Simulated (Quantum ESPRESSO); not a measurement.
## AlP: deformation potentials from strained cells

Wanted: volume and shear deformation potentials of AlP, with elastic constants from the same runs.

Calculated with Quantum ESPRESSO 7.5; DFT LDA, scalar-relativistic, plane waves, GBRV ultrasoft pseudopotentials.

The database entry behind the starting cell differs from later determinations by our own check (0.1 to 0.3 % short, probably kX units), so it need not match the best structure at ambient conditions.

## (1) Set-up

The structure is cubic, space group F-43m (No. 216). The conventional cell has a = 5.451 Å, b = 5.451 Å, c = 5.451 Å, α = 90.00°, β = 90.00°, γ = 90.00°. Nearest to Al lie 4 P at 2.36 Å. Nearest to P lie 4 Al at 2.36 Å. Farther neighbours are not listed.

Coordinates:

```cif
data_structure
_symmetry_space_group_name_H-M 'P 1'
_symmetry_Int_Tables_number 1
_cell_length_a 3.8544
_cell_length_b 3.8544
_cell_length_c 3.8544
_cell_angle_alpha 60.000
_cell_angle_beta 60.000
_cell_angle_gamma 60.000
_cell_volume 40.49
loop_
_atom_site_label
_atom_site_type_symbol
_atom_site_fract_x
_atom_site_fract_y
_atom_site_fract_z
_atom_site_occupancy
Al1 Al 0.00000 0.00000 0.00000 1
P2 P 0.25000 0.25000 0.25000 1
```

## (2) Ground state

The self-consistent density of the unstrained cell, on which its band runs build.

Input file scf.in:

```
&control
   calculation = 'scf'
   prefix = 'x'
   outdir = './tmp'
   pseudo_dir = './pseudo'
   tprnfor = .true.
   tstress = .true.
/
&system
   ibrav = 0
   nat = 2
   ntyp = 2
   ecutwfc = 40.0
   ecutrho = 240.0
   occupations = 'fixed'
   nbnd = 6
/
&electrons
   conv_thr = 1.0d-12
   mixing_beta = 0.7
   electron_maxstep = 100
/
ATOMIC_SPECIES
 Al     26.9815  Al.upf
 P      30.9738  P.upf
CELL_PARAMETERS angstrom
     0.000000000    2.725500000    2.725500000
     2.725500000    0.000000000    2.725500000
     2.725500000    2.725500000    0.000000000
ATOMIC_POSITIONS crystal
 Al     0.000000000   0.000000000   0.000000000
 P      0.250000000   0.250000000   0.250000000
K_POINTS automatic
 8 8 8 0 0 0
```

Launch:

```sh
$ OMP_NUM_THREADS=1 mpirun -n 4 pw.x -nk 4 -in scf.in > scf.out
```

Log:

```text
Program PWSCF v.7.5

     This program is part of the open-source Quantum ESPRESSO suite
     for quantum simulation of materials; please cite
         "P. Giannozzi et al., J. Phys.:Condens. Matter 21 395502 (2009);
         "P. Giannozzi et al., J. Phys.:Condens. Matter 29 465901 (2017);
         "P. Giannozzi et al., J. Chem. Phys. 152 154105 (2020);
     in publications or presentations arising from this work. More details at

     Message from routine setup:
[...]
Total force =     0.000000     Total SCF correction =     0.000000

     Computing stress (Cartesian axis) and pressure

          total   stress  (Ry/bohr**3)                   (kbar)     P=       -9.02
[...]
0.00000000  -0.00006130   0.00000000            0.00       -9.02        0.00
   0.00000000   0.00000000  -0.00006130            0.00        0.00       -9.02

     Writing all to output data dir ./tmp/x.save/ :
     XML data file, charge density, pseudopotentials, collected wavefunctions

   JOB DONE.
[key lines of the parts left out:]
!    total energy              =     -22.29324856 Ry
convergence has been achieved in  10 iterations
```

It took 2.8 s on 4 MPI ranks of Intel Xeon Platinum 8488C (Sapphire Rapids), shared host; peak memory 0.08 GiB; 10 s of CPU time.

This step gave:

| Item | Value |
| --- | --- |
| free energy | -303.3151 eV |
| energy per atom | -151.6575 eV |
| volume per atom | 20.25 Å³ |
| pressure | -0.9020 GPa |
| gap on the ground-state mesh | 1.434 eV |

At this level the gap is 1.43 eV on the k-mesh of the self-consistent run, which can miss the band edges.

## (3) Curvature at the band edges

The curvature is taken from levels at small steps around each extremum, in 13 directions and at two step lengths.

Input file bands.in:

```
&control
  verbosity = 'high'
   calculation = 'bands'
   prefix = 'x'
   outdir = './tmp'
   pseudo_dir = './pseudo'
/
&system
  nbnd = 12
   ibrav = 0
   nat = 2
   ntyp = 2
   ecutwfc = 40.0
   ecutrho = 240.0
   occupations = 'fixed'
/
&electrons
  diago_full_acc = .true.
  diago_thr_init = 1.0d-9
   conv_thr = 1.0d-12
   mixing_beta = 0.7
   electron_maxstep = 100
/
ATOMIC_SPECIES
 Al     26.9815  Al.upf
 P      30.9738  P.upf
CELL_PARAMETERS angstrom
     0.000000000    2.725500000    2.725500000
     2.725500000    0.000000000    2.725500000
     2.725500000    2.725500000    0.000000000
ATOMIC_POSITIONS crystal
 Al     0.000000000   0.000000000   0.000000000
 P      0.250000000   0.250000000   0.250000000
K_POINTS crystal
 106
   0.000000000 -0.500000000 -0.500000000 1
   0.000000000 -0.482648928 -0.482648928 1
   0.017351072 -0.500000000 -0.482648928 1
   0.017351072 -0.482648928 -0.500000000 1
   0.012269061 -0.487730939 -0.475461879 1
  -0.012269061 -0.487730939 -0.500000000 1
   0.012269061 -0.475461879 -0.487730939 1
  -0.012269061 -0.500000000 -0.487730939 1
      [... 98 more points cut here ...]
```

Launch:

```sh
$ OMP_NUM_THREADS=1 mpirun -n 4 pw.x -nk 4 -in bands.in > bands.out
```

Log:

```text
[banner, memory and clock lines left out]
Program PWSCF v.7.5

     Atomic positions and unit cell read from directory:
     ./tmp/x.save/

     Message from routine setup:
     using ibrav=0 with symmetry is DISCOURAGED, use correct ibrav instead

     G-vector sticks info

     bravais-lattice index     =            0
     lattice parameter (alat)  =       7.2838  a.u.
     unit-cell volume          =     273.2531 (a.u.)^3
     number of atoms/cell      =            2
     number of atomic types    =            2
     number of electrons       =         8.00
[...]
16.6461  16.9490  16.9490  17.6390

          k =-0.7071 0.0245-0.0000 (  1162 PWs)   bands (ev):

    -4.3006  -0.5146   2.7123   2.7150   6.3364   7.2202  15.6769  15.7446
    16.4303  16.8266  17.0868  17.7759

          k =-0.7071-0.0000 0.0245 (  1162 PWs)   bands (ev):

    -4.3006  -0.5146   2.7123   2.7150   6.3364   7.2202  15.6769  15.7446
    16.4303  16.8266  17.0868  17.7759

     [... levels at further points cut ...]
          k = 0.0106-0.0106-0.0106 (  1209 PWs)   bands (ev):

    -6.6890   4.8516   4.8745   4.8745   8.0068   9.3312   9.3346   9.3346
    13.6659  13.6659  14.7975  16.9623

     XML data file, pseudopotentials, collected wavefunctions
```

The job ended after 7 s (4 MPI ranks; peak memory 0.08 GiB; 27 s of CPU time).

Numbers from this step:

- gap: 1.434 eV
- least direct gap at the extrema: 3.111 eV

Principal masses from central differences at 0.008 and 0.03 1/Å; none where several bands meet, where no mass tensor could be fitted or where the gap at the point is too small for a parabola; 0.04 and 0.08 1/Å away from Γ, extrapolated to zero step, since the plane-wave count jumps with k. Band extrema:

```
      band  point  k1    k2    k3  valleys in the zone  degeneracy  E - E_VBM (eV)  direct gap there (eV)  m1 (m_e)  m2 (m_e)  m3 (m_e)  DOS mass of one valley (m_e)  conductivity mass (m_e)  non-parabolicity (1/eV)
conduction      X   0  -0.5  -0.5                    3           1           1.434                  3.584     0.242     0.242     0.793                          0.36                    0.315                        -
   valence      Γ   0     0     0                    1           3               0                  3.111         -         -         -                             -                        -                        -
```

The refined gap is 1.434 eV, within a few meV of the value on the ground-state mesh. The valence top is threefold here, which spin–orbit coupling would split.

## (4) Ground state of the strained cell: uniform, +1 %

Uniform scaling of the cell gives the volume potentials and the stiffness against it.

The cell differs from the one that the last finished run ended in (a 3.854 → 3.893 Å, b 3.854 → 3.893 Å, c 3.854 → 3.893 Å).

scf.in, as its differences from that of step 2:

```diff
@@ -18,3 +18,3 @@
 &electrons
-   conv_thr = 1.0d-12
+   conv_thr = 1.0d-10
    mixing_beta = 0.7
@@ -26,5 +26,5 @@
 CELL_PARAMETERS angstrom
-     0.000000000    2.725500000    2.725500000
-     2.725500000    0.000000000    2.725500000
-     2.725500000    2.725500000    0.000000000
+     0.000000000    2.752755000    2.752755000
+     2.752755000    0.000000000    2.752755000
+     2.752755000    2.752755000    0.000000000
 ATOMIC_POSITIONS crystal
@@ -33,2 +33,2 @@
 K_POINTS automatic
- 8 8 8 0 0 0
+ 6 6 6 0 0 0
```

Launch:

```sh
$ OMP_NUM_THREADS=1 mpirun -n 4 pw.x -nk 4 -in scf.in > scf.out
```

Log:

```text
[banner, memory and clock lines left out]
Program PWSCF v.7.5

     Message from routine setup:
     using ibrav=0 with symmetry is DISCOURAGED, use correct ibrav instead

     G-vector sticks info

     bravais-lattice index     =            0
     lattice parameter (alat)  =       7.3567  a.u.
     unit-cell volume          =     281.5330 (a.u.)^3
     number of atoms/cell      =            2
     number of atomic types    =            2
     number of electrons       =         8.00
[...]
atom    2 type  2   force =     0.00000000    0.00000000    0.00000000

     Total force =     0.000000     Total SCF correction =     0.000000

     Computing stress (Cartesian axis) and pressure

          total   stress  (Ry/bohr**3)                   (kbar)     P=      -32.92
[...]
-0.00000000  -0.00022378  -0.00000000           -0.00      -32.92       -0.00
   0.00000000  -0.00000000  -0.00022378            0.00       -0.00      -32.92

     XML data file, charge density, pseudopotentials, collected wavefunctions
[key lines of the parts left out:]
!    total energy              =     -22.29143956 Ry
convergence has been achieved in  11 iterations
```

The job ended after 2.5 s (4 MPI ranks; peak memory 0.28 GiB; 9.1 s of CPU time).

The run ends at a pressure of -3.29 GPa.

## (5) Strained cell: uniform, +1 %

The levels at the band extrema in this cell.

Input file bands.in:

```
&control
  verbosity = 'high'
   calculation = 'bands'
   prefix = 'x'
   outdir = './tmp'
   pseudo_dir = './pseudo'
/
&system
  nbnd = 12
   ibrav = 0
   nat = 2
   ntyp = 2
   ecutwfc = 40.0
   ecutrho = 240.0
   occupations = 'fixed'
/
&electrons
  diago_full_acc = .true.
  diago_thr_init = 1.0d-9
   conv_thr = 1.0d-10
   mixing_beta = 0.7
   electron_maxstep = 100
/
ATOMIC_SPECIES
 Al     26.9815  Al.upf
 P      30.9738  P.upf
CELL_PARAMETERS angstrom
     0.000000000    2.752755000    2.752755000
     2.752755000    0.000000000    2.752755000
     2.752755000    2.752755000    0.000000000
ATOMIC_POSITIONS crystal
 Al     0.000000000   0.000000000   0.000000000
 P      0.250000000   0.250000000   0.250000000
K_POINTS crystal
 4
   0.000000000  0.500000000  0.500000000 1
   0.500000000  0.000000000  0.500000000 1
   0.500000000  0.500000000  0.000000000 1
   0.000000000  0.000000000  0.000000000 1
```

Launch:

```sh
$ OMP_NUM_THREADS=1 mpirun -n 4 pw.x -nk 4 -in bands.in > bands.out
```

Log:

```text
[banner, memory and clock lines left out]
Program PWSCF v.7.5

     Atomic positions and unit cell read from directory:
     ./tmp/x.save/

     Message from routine setup:
     using ibrav=0 with symmetry is DISCOURAGED, use correct ibrav instead

     G-vector sticks info

     bravais-lattice index     =            0
     lattice parameter (alat)  =       7.3567  a.u.
     unit-cell volume          =     281.5330 (a.u.)^3
     number of atoms/cell      =            2
     number of atomic types    =            2
     number of electrons       =         8.00
[...]
-4.5117  -0.6977   2.5098   2.5098   6.0841   6.9204  15.2260  15.2260
    16.0837  16.4621  16.4621  17.3150

          k = 0.0000 0.7071 0.0000 (  1186 PWs)   bands (ev):

    -4.5117  -0.6977   2.5098   2.5098   6.0841   6.9204  15.2260  15.2260
    16.0837  16.4621  16.4621  17.3150

          k = 0.0000 0.0000 0.7071 (  1186 PWs)   bands (ev):

    -4.5117  -0.6977   2.5098   2.5098   6.0841   6.9204  15.2260  15.2260
    16.0837  16.4621  16.4621  17.3150

          k = 0.0000 0.0000 0.0000 (  1243 PWs)   bands (ev):

    -6.7995   4.5990   4.5990   4.5990   7.4572   9.0083   9.0083   9.0083
    13.3622  13.3622  14.2965  16.5674

     XML data file, pseudopotentials, collected wavefunctions
```

Wall time 1.9 s (4 MPI ranks); peak memory 0.28 GiB.

From the highest filled level of the list; bands 1 to 4 are filled. Levels at the listed points:

```
 k1   k2   k3  band 2 (eV)  band 3 (eV)  band 4 (eV)  band 5 (eV)  band 6 (eV)  band 7 (eV)
  0  0.5  0.5       -5.297       -2.089       -2.089        1.485        2.321        10.63
0.5    0  0.5       -5.297       -2.089       -2.089        1.485        2.321        10.63
0.5  0.5    0       -5.297       -2.089       -2.089        1.485        2.321        10.63
  0    0    0            0            0            0        2.858        4.409        4.409
```

## (6) Ground state of the strained cell: uniform, -1 %

The opposite sign, so that central differences cancel the even orders.

The cell differs from the one that the last finished run ended in (a 3.893 → 3.816 Å, b 3.893 → 3.816 Å, c 3.893 → 3.816 Å).

scf.in, as its differences from that of step 4:

```diff
@@ -26,5 +26,5 @@
 CELL_PARAMETERS angstrom
-     0.000000000    2.752755000    2.752755000
-     2.752755000    0.000000000    2.752755000
-     2.752755000    2.752755000    0.000000000
+     0.000000000    2.698245000    2.698245000
+     2.698245000    0.000000000    2.698245000
+     2.698245000    2.698245000    0.000000000
 ATOMIC_POSITIONS crystal
```

Launch:

```sh
$ OMP_NUM_THREADS=1 mpirun -n 4 pw.x -nk 4 -in scf.in > scf.out
```

Log:

```text
[banner, memory and clock lines left out]
Program PWSCF v.7.5

     Message from routine setup:
     using ibrav=0 with symmetry is DISCOURAGED, use correct ibrav instead

     G-vector sticks info

     bravais-lattice index     =            0
     lattice parameter (alat)  =       7.2110  a.u.
     unit-cell volume          =     265.1372 (a.u.)^3
     number of atoms/cell      =            2
     number of atomic types    =            2
     number of electrons       =         8.00
[...]
atom    2 type  2   force =     0.00000000   -0.00000000    0.00000000

     Total force =     0.000000     Total SCF correction =     0.000000

     Computing stress (Cartesian axis) and pressure

          total   stress  (Ry/bohr**3)                   (kbar)     P=       19.12
[...]
-0.00000000   0.00012997  -0.00000000           -0.00       19.12       -0.00
  -0.00000000  -0.00000000   0.00012997           -0.00       -0.00       19.12

     XML data file, charge density, pseudopotentials, collected wavefunctions
[key lines of the parts left out:]
!    total energy              =     -22.29233740 Ry
convergence has been achieved in   8 iterations
```

The job ended after 2.4 s (4 MPI ranks; peak memory 0.28 GiB).

The run ends at a pressure of 1.91 GPa.

## (7) Strained cell: uniform, -1 %

bands.in, as its differences from that of step 5:

```diff
@@ -27,5 +27,5 @@
 CELL_PARAMETERS angstrom
-     0.000000000    2.752755000    2.752755000
-     2.752755000    0.000000000    2.752755000
-     2.752755000    2.752755000    0.000000000
+     0.000000000    2.698245000    2.698245000
+     2.698245000    0.000000000    2.698245000
+     2.698245000    2.698245000    0.000000000
 ATOMIC_POSITIONS crystal
```

Launch:

```sh
$ OMP_NUM_THREADS=1 mpirun -n 4 pw.x -nk 4 -in bands.in > bands.out
```

Log:

```text
[banner, memory and clock lines left out]
Program PWSCF v.7.5

     Atomic positions and unit cell read from directory:
     ./tmp/x.save/

     Message from routine setup:
     using ibrav=0 with symmetry is DISCOURAGED, use correct ibrav instead

     G-vector sticks info

     bravais-lattice index     =            0
     lattice parameter (alat)  =       7.2110  a.u.
     unit-cell volume          =     265.1372 (a.u.)^3
     number of atoms/cell      =            2
     number of atomic types    =            2
     number of electrons       =         8.00
[...]
-4.0717  -0.3272   2.9599   2.9599   6.5469   7.4796  16.3114  16.3114
    17.2673  17.2673  17.3253  18.1067

          k = 0.0000 0.7071 0.0000 (  1138 PWs)   bands (ev):

    -4.0717  -0.3272   2.9599   2.9599   6.5469   7.4796  16.3114  16.3114
    17.2673  17.2673  17.3253  18.1067

          k = 0.0000 0.0000 0.7071 (  1138 PWs)   bands (ev):

    -4.0717  -0.3272   2.9599   2.9599   6.5469   7.4796  16.3114  16.3114
    17.2673  17.2673  17.3253  18.1067

          k = 0.0000 0.0000 0.0000 (  1139 PWs)   bands (ev):

    -6.5719   5.1759   5.1759   5.1759   8.5427   9.6646   9.6646   9.6646
    14.0067  14.0067  15.2915  17.3997

     XML data file, pseudopotentials, collected wavefunctions
```

The job ended after 1.7 s (4 MPI ranks; peak memory 0.28 GiB).

From the highest filled level of the list; bands 1 to 4 are filled. Levels at the listed points:

```
 k1   k2   k3  band 2 (eV)  band 3 (eV)  band 4 (eV)  band 5 (eV)  band 6 (eV)  band 7 (eV)
  0  0.5  0.5       -5.503       -2.216       -2.216        1.371        2.304        11.14
0.5    0  0.5       -5.503       -2.216       -2.216        1.371        2.304        11.14
0.5  0.5    0       -5.503       -2.216       -2.216        1.371        2.304        11.14
  0    0    0            0            0            0        3.367        4.489        4.489
```

## (8) Ground state of the strained cell: along z, +1 %

A stretch along z lowers the symmetry: it can split degenerate edges and shift valleys on the z axis against those on x and y.

The cell differs from the one that the last finished run ended in (a 3.816 → 3.874 Å, b 3.816 → 3.874 Å, c 3.816 → 3.854 Å, γ 60.0 → 59.7°).

scf.in, as its differences from that of step 6:

```diff
@@ -26,5 +26,5 @@
 CELL_PARAMETERS angstrom
-     0.000000000    2.698245000    2.698245000
-     2.698245000    0.000000000    2.698245000
-     2.698245000    2.698245000    0.000000000
+     0.000000000    2.725500000    2.752755000
+     2.725500000    0.000000000    2.752755000
+     2.725500000    2.725500000    0.000000000
 ATOMIC_POSITIONS crystal
```

Launch:

```sh
$ OMP_NUM_THREADS=1 mpirun -n 4 pw.x -nk 4 -in scf.in > scf.out
```

Log:

```text
[banner, memory and clock lines left out]
Program PWSCF v.7.5

     Message from routine setup:
     using ibrav=0 with symmetry is DISCOURAGED, use correct ibrav instead

     G-vector sticks info

     bravais-lattice index     =            0
     lattice parameter (alat)  =       7.3203  a.u.
     unit-cell volume          =     275.9857 (a.u.)^3
     number of atoms/cell      =            2
     number of atomic types    =            2
     number of electrons       =         8.00
[...]
atom    2 type  2   force =     0.00000000    0.00000000    0.00000000

     Total force =     0.000000     Total SCF correction =     0.000000

     Computing stress (Cartesian axis) and pressure

          total   stress  (Ry/bohr**3)                   (kbar)     P=      -17.13
[...]
0.00000000  -0.00010139   0.00000000            0.00      -14.91        0.00
   0.00000000  -0.00000000  -0.00014652            0.00       -0.00      -21.55

     XML data file, charge density, pseudopotentials, collected wavefunctions
[key lines of the parts left out:]
!    total energy              =     -22.29233861 Ry
convergence has been achieved in  10 iterations
```

Wall time 2.9 s (4 MPI ranks); peak memory 0.28 GiB.

The run ends at a pressure of -1.71 GPa.

## (9) Strained cell: along z, +1 %

bands.in, as its differences from that of step 7:

```diff
@@ -27,5 +27,5 @@
 CELL_PARAMETERS angstrom
-     0.000000000    2.698245000    2.698245000
-     2.698245000    0.000000000    2.698245000
-     2.698245000    2.698245000    0.000000000
+     0.000000000    2.725500000    2.752755000
+     2.725500000    0.000000000    2.752755000
+     2.725500000    2.725500000    0.000000000
 ATOMIC_POSITIONS crystal
```

Launch:

```sh
$ OMP_NUM_THREADS=1 mpirun -n 4 pw.x -nk 4 -in bands.in > bands.out
```

Log:

```text
[banner, memory and clock lines left out]
Program PWSCF v.7.5

     Atomic positions and unit cell read from directory:
     ./tmp/x.save/

     Message from routine setup:
     using ibrav=0 with symmetry is DISCOURAGED, use correct ibrav instead

     G-vector sticks info

     bravais-lattice index     =            0
     lattice parameter (alat)  =       7.3203  a.u.
     unit-cell volume          =     275.9857 (a.u.)^3
     number of atoms/cell      =            2
     number of atomic types    =            2
     number of electrons       =         8.00
[...]
-4.3556  -0.5539   2.6331   2.6338   6.2184   7.0740  15.4865  15.6460
    16.5145  16.6840  16.8017  17.5488

          k = 0.0000 0.7107 0.0000 (  1166 PWs)   bands (ev):

    -4.3556  -0.5539   2.6331   2.6338   6.2184   7.0740  15.4865  15.6460
    16.5145  16.6840  16.8017  17.5488

          k = 0.0000 0.0000 0.7036 (  1162 PWs)   bands (ev):

    -4.3927  -0.6223   2.7027   2.7027   6.2709   7.1643  15.5961  15.5961
    16.4219  16.7024  16.7024  17.6034

          k = 0.0000 0.0000 0.0000 (  1227 PWs)   bands (ev):

    -6.7250   4.7549   4.8030   4.8030   7.8114   9.2190   9.2190   9.2317
    13.4820  13.6627  14.6208  16.6581

     XML data file, pseudopotentials, collected wavefunctions
```

Run time: 1.8 s. Hardware: 4 MPI ranks; peak memory 0.28 GiB.

From the highest filled level of the list; bands 1 to 4 are filled. Levels at the listed points:

```
 k1   k2   k3  band 2 (eV)  band 3 (eV)  band 4 (eV)  band 5 (eV)  band 6 (eV)  band 7 (eV)
  0  0.5  0.5       -5.357        -2.17       -2.169        1.415        2.271        10.68
0.5    0  0.5       -5.357        -2.17       -2.169        1.415        2.271        10.68
0.5  0.5    0       -5.425         -2.1         -2.1        1.468        2.361        10.79
  0    0    0      -0.0482            0            0        3.008        4.416        4.416
```

[end of part 1 of 2]

[Launcher and loader lines and one remark on files are left out of these logs.]

[Logs are printed without paths, hosts, clocks, repeated set-up lines and the standing remarks that a program may print on its own settings, such as how far it seeks lower states.]

[Hosts, paths, dates, database ids (printed as entryN), source tags and the programs' standing remarks are cut or masked in the printed files.]
